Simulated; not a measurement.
# Al_i (6-fold void) in AlN (F-43m), charge +1

Wanted: the geometry of Al_i (6-fold void) at charge +1 in AlN (F-43m), and the states that it brings. We take a cell of 54 host atoms with 1 Al put in.

Main program and level: unnamed code; plane-wave PAW DFT, r2SCAN; relaxation and single points of a defect supercell at fixed charge in a uniform background.

**1. The starting structure**

The cell holds 55 atoms: 28 Al and 27 N. Cell: a = 9.270 Å, b = 9.270 Å, c = 9.270 Å, α = 60.0°, β = 60.0°, γ = 60.0°. It derives from AlN (space group F-43m). Nearest the centre at fractional (0.875, 0.208, 0.208): Al55 at 0.00 Å, N2 at 1.81 Å, N40 at 1.81 Å, N44 at 1.81 Å, Al7 at 1.81 Å, Al3 at 1.81 Å, Al45 at 1.81 Å, Al1 at 2.84 Å. The cell carries charge +1.

Coordinates:

```xyz
55
Lattice="0.0000 6.5546 6.5546 6.5546 0.0000 6.5546 6.5546 6.5546 0.0000" Properties=species:S:1:pos:R:3 pbc="T T T"
Al    0.0000    0.0000    0.0000
N     1.0924    1.0924    1.0924
Al    2.1849    2.1849    0.0000
N     3.2773    3.2773    1.0924
Al    4.3698    4.3698    0.0000
N     5.4622    5.4622    1.0924
Al    2.1849    0.0000    2.1849
N     3.2773    1.0924    3.2773
Al    4.3698    2.1849    2.1849
N     5.4622    3.2773    3.2773
Al    6.5546    4.3698    2.1849
N     7.6471    5.4622    3.2773
Al    4.3698    0.0000    4.3698
N     5.4622    1.0924    5.4622
Al    6.5546    2.1849    4.3698
N     7.6471    3.2773    5.4622
Al    8.7395    4.3698    4.3698
N     9.8320    5.4622    5.4622
Al    0.0000    2.1849    2.1849
N     1.0924    3.2773    3.2773
Al    2.1849    4.3698    2.1849
N     3.2773    5.4622    3.2773
Al    4.3698    6.5546    2.1849
N     5.4622    7.6471    3.2773
Al    2.1849    2.1849    4.3698
N     3.2773    3.2773    5.4622
Al    4.3698    4.3698    4.3698
N     5.4622    5.4622    5.4622
Al    6.5546    6.5546    4.3698
N     7.6471    7.6471    5.4622
Al    4.3698    2.1849    6.5546
N     5.4622    3.2773    7.6471
Al    6.5546    4.3698    6.5546
N     7.6471    5.4622    7.6471
Al    8.7395    6.5546    6.5546
N     9.8320    7.6471    7.6471
Al    0.0000    4.3698    4.3698
N     1.0924    5.4622    5.4622
Al    2.1849    6.5546    4.3698
N     3.2773    7.6471    5.4622
Al    4.3698    8.7395    4.3698
N     5.4622    9.8320    5.4622
Al    2.1849    4.3698    6.5546
N     3.2773    5.4622    7.6471
Al    4.3698    6.5546    6.5546
N     5.4622    7.6471    7.6471
Al    6.5546    8.7395    6.5546
N     7.6471    9.8320    7.6471
Al    4.3698    4.3698    8.7395
N     5.4622    5.4622    9.8320
Al    6.5546    6.5546    8.7395
N     7.6471    7.6471    9.8320
Al    8.7395    8.7395    8.7395
N     9.8320    9.8320    9.8320
Al    2.7311    7.1009    7.1009
```

Known beforehand: the electronic dielectric constant, 4.64, and the static one, 8.52, computed on the host (DFPT, PBEsol, on the r2SCAN cell), and a cell off the functional's own equilibrium shifts the ionic part.

The cell's shortest repeat is 9.3 Å.

The run is spin-polarised, with the moment locked to 2 μB.

**2. Relaxation, r2SCAN**

Each atom starts 0.05 Å or so off its site in a random direction: a symmetric start keeps its symmetry, and would miss off-centre moves and Jahn–Teller distortions. Forces are taken at one point at (¼, ¼, ¼). The cell holds 1 electron fewer than the neutral one, with a uniform background that keeps it neutral on the whole. The moment is locked at 2 μB to get this spin state; other moments, where tried, are runs of their own.

The input, qp1_M2.relax/input.yaml:

```yaml
crystal:
  lattice:
    - [0.0, 2.18487925, 2.18487925]
    - [2.18487925, 0.0, 2.18487925]
    - [2.18487925, 2.18487925, 0.0]
  atoms:
    - { symbol: Al, position: [0.0, 0.0, 0.0] }
    - { symbol: "N", position: [0.25, 0.25, 0.25] }
  supercell: [3, 3, 3]
  defects:
    - { interstitial: { symbol: Al, position: [0.875, 0.208333, 0.208333] } }
total_charge: 1
basis:
  ecutwfc: 500
  xc_grid: 2
hamiltonian:
  xc: r2scan
kpoints:
  mp_grid: { grid: [1, 1, 1], shift: [0.25, 0.25, 0.25] }
magnetization:
  spin_polarized: true
  initial_magnetization: 2
  spin_locking: { lock_magnetization: hard }
scf:
  occupations: { method: fixed }
  max_iter: 60
output:
  forces: true
  charged_corrections: { epsilon: 4.64, static_epsilon: 8.52 }
relax:
  f_tol: 0.02
  max_steps: 80
  random_displacement: { amplitude: 0.05, seed: 7009 }
checkpoint:
  write: "../qp1_M2.relax.run"
  compress: false
  write_wavefunctions: true
  write_every: 100000
```

Command:

```
$ dft run input.yaml --threads 4 --pin off --max-ram 7536MiB --backend cpu --events-out ev --progress --plain --runs-dir out
```

Numbers of over 12 decimals in the logs are rounded to 6 here.

The log of the run:

```text
[... repeated set-up lines and file paths are left out, and long positions are rounded to six places ...]
Warning: This run holds its total moment fixed (magnetization.spin_locking.lock_magnetization: hard) and mixes its density by anderson or broyden (scf.mixing.algorithm, typed or taken by auto). [...]
Engine: dft, aarch64-unknown-linux-gnu
Pseudopotentials: kind: paw
Pseudopotential: Al, paw, valence charge 3, recommended cutoff 500 eV (meta_gga), Al.paw
Pseudopotential: N, paw, valence charge 5, recommended cutoff 500 eV (meta_gga), N.paw
Functional definition: r2SCAN
  parameter k0 = 0.174
  parameter k1 = 0.065
  parameter a1 = 4.9479
  exchange = r2scan_x(k0 = k0, k1 = k1, a1 = a1)
  correlation = r2scan_c
Crystal: 55 atoms, lattice volume = 563.217 Å³
Basis set: ecut = 500 eV, 14331 PW (Γ), exchange–correlation on 144×144×144 points (8 copies of the dense FFT grid, shifted against one another)
Bands: 165, of which v1, the nominal top of the filled ones, is band 109 counted from 1 (108 counted from 0)
Symmetry: 1 space group operations
k-points: 1
Non-local potential: Al, projectors of the file, l = 0: 2, l = 1: 2, l = 2: 1
Non-local potential: N, projectors of the file, l = 0: 2, l = 1: 2, l = 2: 1
PAW form: soft (Blöchl's): semilocal exchange-correlation on the pseudo side does not see the compensation charge
PAW frozen core: Al, regenerated for the run's functional (the file was generated under x = pbe(κ = 0.804, μ = 0.219515), c = pbe(β = 0.066725))
PAW frozen core: N, regenerated for the run's functional (the file was generated under x = pbe(κ = 0.804, μ = 0.219515), c = pbe(β = 0.066725))
PAW one-centre angular grid: Al, 302 points (default); XC on 160 Gauss nodes
PAW one-centre angular grid: N, 302 points (default); XC on 160 Gauss nodes
Initial density: superposition of atomic densities (chi_scale 0.1, normalization cell, long waves kept (reshape's long-wave potential 0.14 eV rms))
Starting moments: Σ|m| = 2 μB on 55 of 55 sites
Initial wavefunctions: pseudopotential atomic-orbital guess
Functional: x = r2scan, c = r2scan; τ floored in thin density (d = 2e-4 eV/Å³)
SCF iter   1: F=—  HF=-25626.196381 eV  |F-HF|=—  |Δ(HF+E_count)|=         —  Δρ=7.01e-2 (↑6.98e-2 ↓7.01e-2)  dr2=1.36e2  dr2_τ=4.05e0  dr2_m=1.92e-1  M=2.000 μB ∫|m|=2.005 μB  β_m=1.20  ethr=3.10e-3  ⟨swp⟩=5.0  Hψ=1150  notcnv=0  defer=106
preconditioner: auto → Resta (q_TF=auto, 2.329 Å⁻¹)  ε∞=3.3  [insulator: Δε(μ)=0.486 eV  Ē_g=15.216 eV  n_scr=112 (ndim 8)  ℏωp=23.0 eV  f_vac=0.000  ε∞_Penn≈3.3]
spin=Collinear: Resta preconditioning applied to the charge; magnetization (m = ρ↑ − ρ↓) channel mixes plain (no charge-response kernel on spin).
SCF iter   2: F=—  HF=-25599.980018 eV  |F-HF|=—  |Δ(HF+E_count)|=    2.62e1  Δρ=3.62e-2 (↑3.62e-2 ↓3.60e-2)  dr2=3.74e1  dr2_τ=3.35e-1  dr2_m=1.12e-2  M=2.000 μB ∫|m|=2.131 μB  β_m=1.20  ethr=3.10e-3  ⟨swp⟩=3.0  Hψ=579  notcnv=0  defer=106  κ⁻¹=1.0e0(r=1)
SCF iter   3: F=—  HF=-25595.070656 eV  |F-HF|=—  |Δ(HF+E_count)|=    4.91e0  Δρ=1.82e-2 (↑1.82e-2 ↓1.81e-2)  dr2=5.00e0  dr2_τ=5.12e-2  dr2_m=1.09e-2  M=2.000 μB ∫|m|=2.186 μB  β_m=1.20  ethr=3.10e-3  ⟨swp⟩=3.0  Hψ=518  notcnv=0  defer=107  κ⁻¹=6.7e-2(r=2)
SCF iter   4: F=—  HF=-25595.571186 eV  |F-HF|=—  |Δ(HF+E_count)|=   5.01e-1  Δρ=1.22e-2 (↑1.22e-2 ↓1.21e-2)  dr2=1.71e0  dr2_τ=2.52e-2  dr2_m=1.91e-3  M=2.000 μB ∫|m|=2.156 μB  β_m=1.20  ethr=2.29e-3  ⟨swp⟩=3.0  Hψ=409  notcnv=0  defer=106  κ⁻¹=7.5e-3(r=3)
SCF iter   5: F=—  HF=-25595.704532 eV  |F-HF|=—  |Δ(HF+E_count)|=   1.33e-1  Δρ=2.54e-3 (↑2.06e-3 ↓2.54e-3)  dr2=1.07e-1  dr2_τ=1.34e-3  dr2_m=2.00e-3  M=2.000 μB ∫|m|=2.125 μB  β_m=1.20  ethr=7.86e-4  ⟨swp⟩=2.0  Hψ=481  notcnv=0  defer=107  κ⁻¹=4.8e-4(r=4)
SCF iter   6: F=—  HF=-25595.727769 eV  |F-HF|=—  |Δ(HF+E_count)|=   2.32e-2  Δρ=9.64e-4 (↑9.64e-4 ↓8.52e-4)  dr2=1.19e-2  dr2_τ=1.82e-4  dr2_m=6.65e-4  M=2.000 μB ∫|m|=2.126 μB  β_m=1.20  ethr=4.89e-5  ⟨swp⟩=3.0  Hψ=456  notcnv=0  defer=108  κ⁻¹=1.8e-4(r=5)
SCF iter   7: F=—  HF=-25595.734869 eV  |F-HF|=—  |Δ(HF+E_count)|=   7.10e-3  Δρ=6.35e-4 (↑6.35e-4 ↓5.54e-4)  dr2=5.29e-3  dr2_τ=7.06e-5  dr2_m=9.72e-5  M=2.000 μB ∫|m|=2.124 μB  β_m=1.20  ethr=5.48e-6  ⟨swp⟩=3.0  Hψ=456  notcnv=0  defer=108  κ⁻¹=3.3e-5(r=6)
SCF iter   8: F=—  HF=-25595.735338 eV  |F-HF|=—  |Δ(HF+E_count)|=   4.69e-4  Δρ=3.63e-4 (↑3.58e-4 ↓3.63e-4)  dr2=1.79e-3  dr2_τ=2.59e-5  dr2_m=1.16e-5  M=2.000 μB ∫|m|=2.122 μB  β_m=1.20  ethr=2.43e-6  ⟨swp⟩=2.0  Hψ=552  notcnv=0  defer=108  κ⁻¹=1.2e-5(r=7)
SCF iter   9: F=—  HF=-25595.735729 eV  |F-HF|=—  |Δ(HF+E_count)|=   3.91e-4  Δρ=1.59e-4 (↑1.59e-4 ↓1.59e-4)  dr2=3.57e-4  dr2_τ=4.55e-6  dr2_m=9.94e-6  M=2.000 μB ∫|m|=2.121 μB  β_m=1.20  ethr=8.20e-7  ⟨swp⟩=2.5  Hψ=425  notcnv=0  defer=108  κ⁻¹=2.3e-6(r=8)
SCF iter  10: F=—  HF=-25595.735864 eV  |F-HF|=—  |Δ(HF+E_count)|=   1.35e-4  Δρ=7.30e-5 (↑7.30e-5 ↓6.95e-5)  dr2=1.01e-4  dr2_τ=9.01e-7  dr2_m=2.01e-6  M=2.000 μB ∫|m|=2.121 μB  β_m=1.20  ethr=1.64e-7  ⟨swp⟩=2.5  Hψ=413  notcnv=0  defer=108  κ⁻¹=1.7e-6(r=8)
SCF iter  11: F=—  HF=-25595.735889 eV  |F-HF|=—  |Δ(HF+E_count)|=   2.46e-5  Δρ=2.91e-5 (↑2.56e-5 ↓2.91e-5)  dr2=1.66e-5  dr2_τ=1.33e-7  dr2_m=3.25e-7  M=2.000 μB ∫|m|=2.121 μB  β_m=1.20  ethr=4.62e-8  ⟨swp⟩=2.5  Hψ=437  notcnv=0  defer=108  κ⁻¹=4.8e-6(r=8)
SCF iter  12: F=—  HF=-25595.735894 eV  |F-HF|=—  |Δ(HF+E_count)|=   4.91e-6  Δρ=1.41e-5 (↑1.30e-5 ↓1.41e-5)  dr2=2.44e-6  dr2_τ=5.13e-8  dr2_m=1.24e-7  M=2.000 μB ∫|m|=2.121 μB  β_m=1.20  ethr=4.59e-9  ⟨swp⟩=4.0  Hψ=777  notcnv=0  κ⁻¹=1.7e-6(r=8)
SCF iter  13: F=-25595.735894 eV  HF=-25595.735895 eV  |F-HF|=2.18e-7  |Δ(HF+E_count)|=   7.84e-7  Δρ=8.64e-6 (↑8.64e-6 ↓8.24e-6)  dr2=9.06e-7  dr2_τ=2.04e-8  dr2_m=1.34e-8  M=2.000 μB ∫|m|=2.121 μB  ethr=1.12e-9  ⟨swp⟩=3.5  Hψ=742  notcnv=0
SCF 1 converged in 13 iterations: F = -25595.735894 eV  dr2 = 9.06e-7
  greatest PAW one-centre occupation: 0.819 electrons in one spin orbital (limit 2), on the N atom at site 43 (counted from 0), in its partial waves of l = 0
relax step   1: F+E_penalty+E_count = -25595.73589430 eV  Δ(F+E_penalty+E_count) = +0.000e0 eV  max|allowed force component| = 1.700e1 eV/Å  Δτ_max = 0.0000 Å  (13 SCF iters, dr2 threshold 1.00e-5 eV, accepted)
[... the SCF cycles and remarks between the steps are left out from here to the last step ...]
relax step   2: F+E_penalty+E_count = -25603.06559874 eV  Δ(F+E_penalty+E_count) = -7.330e0 eV  max|allowed force component| = 7.229e0 eV/Å  Δτ_max = 0.1965 Å  (8 SCF iters, dr2 threshold 1.00e-4 eV, accepted)
[...]
relax step  10: F+E_penalty+E_count = -25607.32259740 eV  Δ(F+E_penalty+E_count) = +1.087e-3 eV  max|allowed force component| = 1.226e-1 eV/Å  Δτ_max = 0.0092 Å  (9 SCF iters, rejected (line search))
SCF iter   1: F=—  HF=-25607.324581 eV  |F-HF|=—  |Δ(HF+E_count)|=         —  Δρ=2.34e-4 (↑2.34e-4 ↓1.78e-4)  dr2=9.51e-4  dr2_τ=6.62e-4  dr2_m=4.57e-5  M=2.000 μB ∫|m|=2.128 μB  β_m=1.20  ethr=3.96e-6  ⟨swp⟩=5.0  Hψ=655  notcnv=0  defer=108
SCF iter   2: F=—  HF=-25607.324633 eV  |F-HF|=—  |Δ(HF+E_count)|=   5.21e-5  Δρ=1.45e-4 (↑1.45e-4 ↓1.32e-4)  dr2=5.69e-4  dr2_τ=1.64e-6  dr2_m=1.78e-6  M=2.000 μB ∫|m|=2.129 μB  β_m=1.20  ethr=4.36e-7  ⟨swp⟩=2.0  Hψ=565  notcnv=0  defer=108  κ⁻¹=1.0e0(r=1)
SCF iter   3: F=—  HF=-25607.324524 eV  |F-HF|=—  |Δ(HF+E_count)|=   1.09e-4  Δρ=8.46e-5 (↑7.57e-5 ↓8.46e-5)  dr2=1.76e-4  dr2_τ=7.02e-7  dr2_m=5.51e-7  M=2.000 μB ∫|m|=2.129 μB  β_m=1.20  ethr=2.61e-7  ⟨swp⟩=2.0  Hψ=353  notcnv=0  defer=100  κ⁻¹=1.6e-1(r=2)
SCF iter   4: F=—  HF=-25607.324516 eV  |F-HF|=—  |Δ(HF+E_count)|=   7.46e-6  Δρ=3.48e-5 (↑3.27e-5 ↓3.48e-5)  dr2=2.46e-5  dr2_τ=1.77e-7  dr2_m=5.03e-7  M=2.000 μB ∫|m|=2.129 μB  β_m=1.20  ethr=8.09e-8  ⟨swp⟩=2.0  Hψ=435  notcnv=0  defer=100  κ⁻¹=1.3e-2(r=3)
SCF iter   5: F=—  HF=-25607.324263 eV  |F-HF|=—  |Δ(HF+E_count)|=   2.53e-4  Δρ=1.81e-5 (↑1.81e-5 ↓1.81e-5)  dr2=7.49e-6  dr2_τ=5.11e-8  dr2_m=3.36e-8  M=2.000 μB ∫|m|=2.129 μB  β_m=1.20  ethr=1.13e-8  ⟨swp⟩=2.0  Hψ=437  notcnv=0  defer=100  κ⁻¹=3.2e-3(r=4)
SCF iter   6: F=—  HF=-25607.324264 eV  |F-HF|=—  |Δ(HF+E_count)|=   4.28e-7  Δρ=6.93e-6 (↑6.93e-6 ↓6.76e-6)  dr2=7.73e-7  dr2_τ=6.76e-9  dr2_m=7.81e-9  M=2.000 μB ∫|m|=2.129 μB  β_m=1.20  ethr=3.43e-9  ⟨swp⟩=2.0  Hψ=414  notcnv=0  defer=100  κ⁻¹=3.2e-4(r=5)
SCF iter   7: F=—  HF=-25607.324264 eV  |F-HF|=—  |Δ(HF+E_count)|=   1.97e-7  Δρ=3.93e-6 (↑3.93e-6 ↓3.69e-6)  dr2=2.44e-7  dr2_τ=1.66e-9  dr2_m=2.68e-9  M=2.000 μB ∫|m|=2.129 μB  β_m=1.20  ethr=3.54e-10  ⟨swp⟩=2.5  Hψ=425  notcnv=0  defer=100  κ⁻¹=1.5e-4(r=6)
SCF iter   8: F=-25607.324264 eV  HF=-25607.324264 eV  |F-HF|=7.55e-9  |Δ(HF+E_count)|=   6.95e-8  Δρ=1.35e-6 (↑1.35e-6 ↓1.27e-6)  dr2=3.18e-8  dr2_τ=2.66e-10  dr2_m=3.80e-10  M=2.000 μB ∫|m|=2.129 μB  ethr=4.59e-11  ⟨swp⟩=3.5  Hψ=776  notcnv=0
SCF 11 converged in 8 iterations: F = -25607.324264 eV  dr2 = 3.18e-8
relax step  11: F+E_penalty+E_count = -25607.32426404 eV  Δ(F+E_penalty+E_count) = -5.797e-4 eV  max|allowed force component| = 1.154e-2 eV/Å  Δτ_max = 0.0038 Å  (8 SCF iters, accepted)
NSCF: frozen V_eff on 1 k-points
the band table was solved once a step of the walk had ended and its energy, with any forces and stress, was formed, with the checks that follow a solve (1977 applications of the Hamiltonian). They found nothing against the state; [...]
iter 1 solved again at ethr=1.46e-11 eV; its pass at ethr=3.10e-3 eV (dr2=3.18e-8 eV) is discarded
SCF iter   1: F=—  HF=-25607.324264 eV  |F-HF|=—  |Δ(HF+E_count)|=         —  Δρ=1.35e-6 (↑1.35e-6 ↓1.27e-6)  dr2=3.18e-8  dr2_τ=2.66e-10  dr2_m=3.80e-10  M=2.000 μB ∫|m|=2.129 μB  β_m=1.20  ethr=1.46e-11  ⟨swp⟩=1.0  Hψ=918  notcnv=0
SCF iter   2: F=-25607.324264 eV  HF=-25607.324264 eV  |F-HF|=6.42e-9  |Δ(HF+E_count)|=   6.17e-9  Δρ=9.49e-7 (↑9.49e-7 ↓9.37e-7)  dr2=1.70e-8  dr2_τ=1.15e-10  dr2_m=1.79e-11  M=2.000 μB ∫|m|=2.129 μB  ethr=1.46e-11  ⟨swp⟩=2.5  Hψ=558  notcnv=0
SCF 12 converged in 2 iterations: F = -25607.324264 eV  dr2 = 1.70e-8
NSCF: frozen V_eff on 1 k-points
the band table was solved once a step of the walk had ended and its energy, with any forces and stress, was formed, with the checks that follow a solve (1277 applications of the Hamiltonian). They found nothing against the state; [...]
SCF converged after 2 iterations
Stability not checked: this state was not tested for a lower state beside it, because the mixer in use, unlike msr1, does not test its closes by its own steps (another_mixer; see scf.mixing.algorithm and scf.lower_state_search)
Magnetization: 2.0000 μB (110.0000 up, 108.0000 down)
Absolute magnetization: 2.1319 μB (∫|ρ↑−ρ↓|, with the PAW one-centre terms)
Spin contamination: 0.0089 ħ² per cell (⟨S²⟩ above its minimum at these occupations)
Per-site moments (μB) at R_I (Å): [(0.00644118, 0.747466), (0.062354, 0.771151), (0.00670713, 0.748838), [... 52 left out ...]
Free energy (F): -25607.324264 eV
Harris-Foulkes:  -25607.324264 eV  (|F-HF|=6.42e-9)
Internal energy: -25607.324264 eV  (E = F + TS)
E sigma→0 (E₀):  -25607.324264 eV
Fermi energy:    11.081649 (↑ 11.081649, ↓ 6.925427) eV
--- Per-component energies (eV) ---
  E_band       = 364.700462
  E_kinetic    = 4379.197138
  E_local      = -6022.674714  (includes V_loc(G=0)·N_el)
  E_nonlocal   = 1475.717348
  E_hartree    = 2123.159406
  E_xc         = -2704.822084
  E_vxc        = -3247.138124  (∫ρ·V_xc dr)
  E_paw        = -16741.851720  (= ΣΔE_a)
  E_vpaw       = -640.736181  (= ΣTr[D̂ρ^β])
  E_aug_tail   = 0.000446  (compensation charges beyond the density's cutoff)
  E_vtau       = 174.015479  (kinetic-family band-sum trace: ∫τ·v_τ [+ j·A + Jᵃ·Aᵃ] dr)
  E_ewald      = -8113.568815
  E_core_change = -2.481269  (= ΣΔE_core)
  E_smearing   = -0.000000  (= −TS)
  E_closure    = 0.000000  (closes the sum)
  E_deformation_potential = 17.640536  (in the stress; not in F)
  Σ components = -25607.324264   (vs F -25607.324264, Δ=0.00e0)
--- Forces (eV/Å), atoms counted from 1 ---
  atom   1  Al     0.00377949     0.00610952     0.00056467
  atom   2  N     -0.00879023     0.00533588    -0.00396485
  atom   3  Al    -0.00021068    -0.00058394     0.00160391
  [... 3 atoms left out ...]
  atom   7  Al     0.00287996     0.00247099     0.01044981
  [... 30 atoms left out ...]
  atom  38  N     -0.00124668    -0.00279325    -0.00628637
  atom  39  Al     0.00202376     0.00385249     0.01141414
  atom  40  N      0.00721243     0.00521987    -0.00525530
  [... 3 atoms left out ...]
  atom  44  N      0.00498859    -0.00705320    -0.00663485
  atom  45  Al    -0.00139120    -0.00032396     0.00259051
  [... 9 atoms left out ...]
  atom  55  Al    -0.00698182    -0.01054866     0.01228034
  max |Σ_I F_I| component: 9.35e-2 eV/Å
--- Charged-cell corrections in eV (Makov–Payne, q = +1.000 e, ε = 8.520) ---
  F (periodic)     = -25607.324264  (uncorrected; the corrections below are reported, never added to it)
  E_corr1          = +0.295549  (monopole, q²α_M/2εL)
  F Makov-Payne    = -25607.028715  (F + E_corr1; no measured alignment; for a localised charge, not one spread in a band: unchecked)
  no potential alignment in this run, which stands beside a crystal: run the host's input off dft write-host-input, and read the two finished runs by dft place-levels (neither reads a slab, a wire or a sheet, whose cell leaves a vacuum)
--- Band table (eV) ---
  k-point 0 ↑: bands = ["-9.1715", "-8.3092", "-7.9432", "-7.8884", [... 157 left out ...] "18.6794", "18.7030", "18.8807", "18.9115"]
  k-point 0 ↓: bands = ["-9.0536", "-8.2566", "-7.8395", "-7.8377", [... 157 left out ...] "18.8074", "18.8164", "18.9585", "19.0309"]
--- Relaxed structure (11 steps of the walk, 10 accepted, 0 SCFs on fresh bases) ---
  F+E_penalty+E_count = -25607.32426404 eV   max|allowed force component| = 1.154e-2 eV/Å
  atoms:
    - { symbol: Al, position: [0.017533, -0.010448, -0.016681] }
    - { symbol: N, position: [0.085304, 0.073036, 0.088949] }
    - { symbol: Al, position: [0.018228, -0.009971, 0.345845] }
    [... 3 atoms left out ...]
    - { symbol: Al, position: [0.013135, 0.347327, -0.011341] }
    [... 30 atoms left out ...]
    - { symbol: N, position: [0.750712, 0.084911, 0.093752] }
    - { symbol: Al, position: [0.650680, -0.015119, 0.349598] }
    - { symbol: N, position: [0.749803, 0.083994, 0.408688] }
    [... 3 atoms left out ...]
    - { symbol: N, position: [0.738858, 0.419509, 0.088932] }
    - { symbol: Al, position: [0.655825, 0.352429, 0.345838] }
    [... 9 atoms left out ...]
    - { symbol: Al, position: [0.839056, 0.173233, 0.163132] }
```

Run time: 3.5 min. Hardware: 4 threads of Arm Neoverse V1, shared host; peak memory 1.8 GiB.

The steps of the relaxation:

```
step  energy less that of the first step (eV)  largest force component (eV/Å)
   1                                   0.0000                         17.0042
   2                                  -7.3297                          7.2291
   3                                 -10.0435                          1.6607
   4                                 -10.7383                          1.3938
   5                                 -11.3163                          0.7131
   6                                 -11.4754                          0.7768
   7                                 -11.5690                          0.3324
   8                                 -11.5863                          0.0645
   9                                 -11.5878                          0.0366
  10                                 -11.5867                          0.1226
  11                                 -11.5884                          0.0115
```

Relaxation step 10 was tried and not accepted.

The atoms that moved most (Å, from the sites as typed, ahead of the random displacement, the mean shift of all atoms taken out):

```
atom      dx      dy      dz  length
Al55  -0.530  -0.530  -0.465   0.882
 Al3   0.013   0.204   0.054   0.211
Al45   0.203   0.013   0.054   0.211
Al39   0.004   0.004  -0.204   0.204
 Al1  -0.181   0.008   0.047   0.188
Al43   0.008  -0.181   0.047   0.187
 Al7   0.014   0.014   0.178   0.179
 N38   0.075   0.075   0.015   0.107
```

The largest force component ends at 0.0115 eV/Å, within the tolerance of 0.02 eV/Å. The energy fell by 11.59 eV, counted from the randomly displaced start.

Neighbours of Al55 at the end:

```
atom  distance (Å)
 N40         1.862
 N38         1.865
  N2         1.869
 N44         1.870
 Al7         2.282
 Al3         2.372
Al45         2.372
 Al1         2.383
Al43         2.383
```

[end of part 1 of 2]

[Logs are printed without paths, hosts, clocks, repeated set-up lines and the standing remarks that a program may print on its own settings, such as how far it seeks lower states.]

[Hosts, paths, dates, database ids (printed as entryN), source tags and the programs' standing remarks are cut or masked in the printed files.]

[A defect's name tells the site on which it was built; relaxed atoms can leave that site.]

[For some hosts the program warned that the k-mesh of the response run may be too coarse for force constants and the static dielectric constant; such warnings are not shown here.]
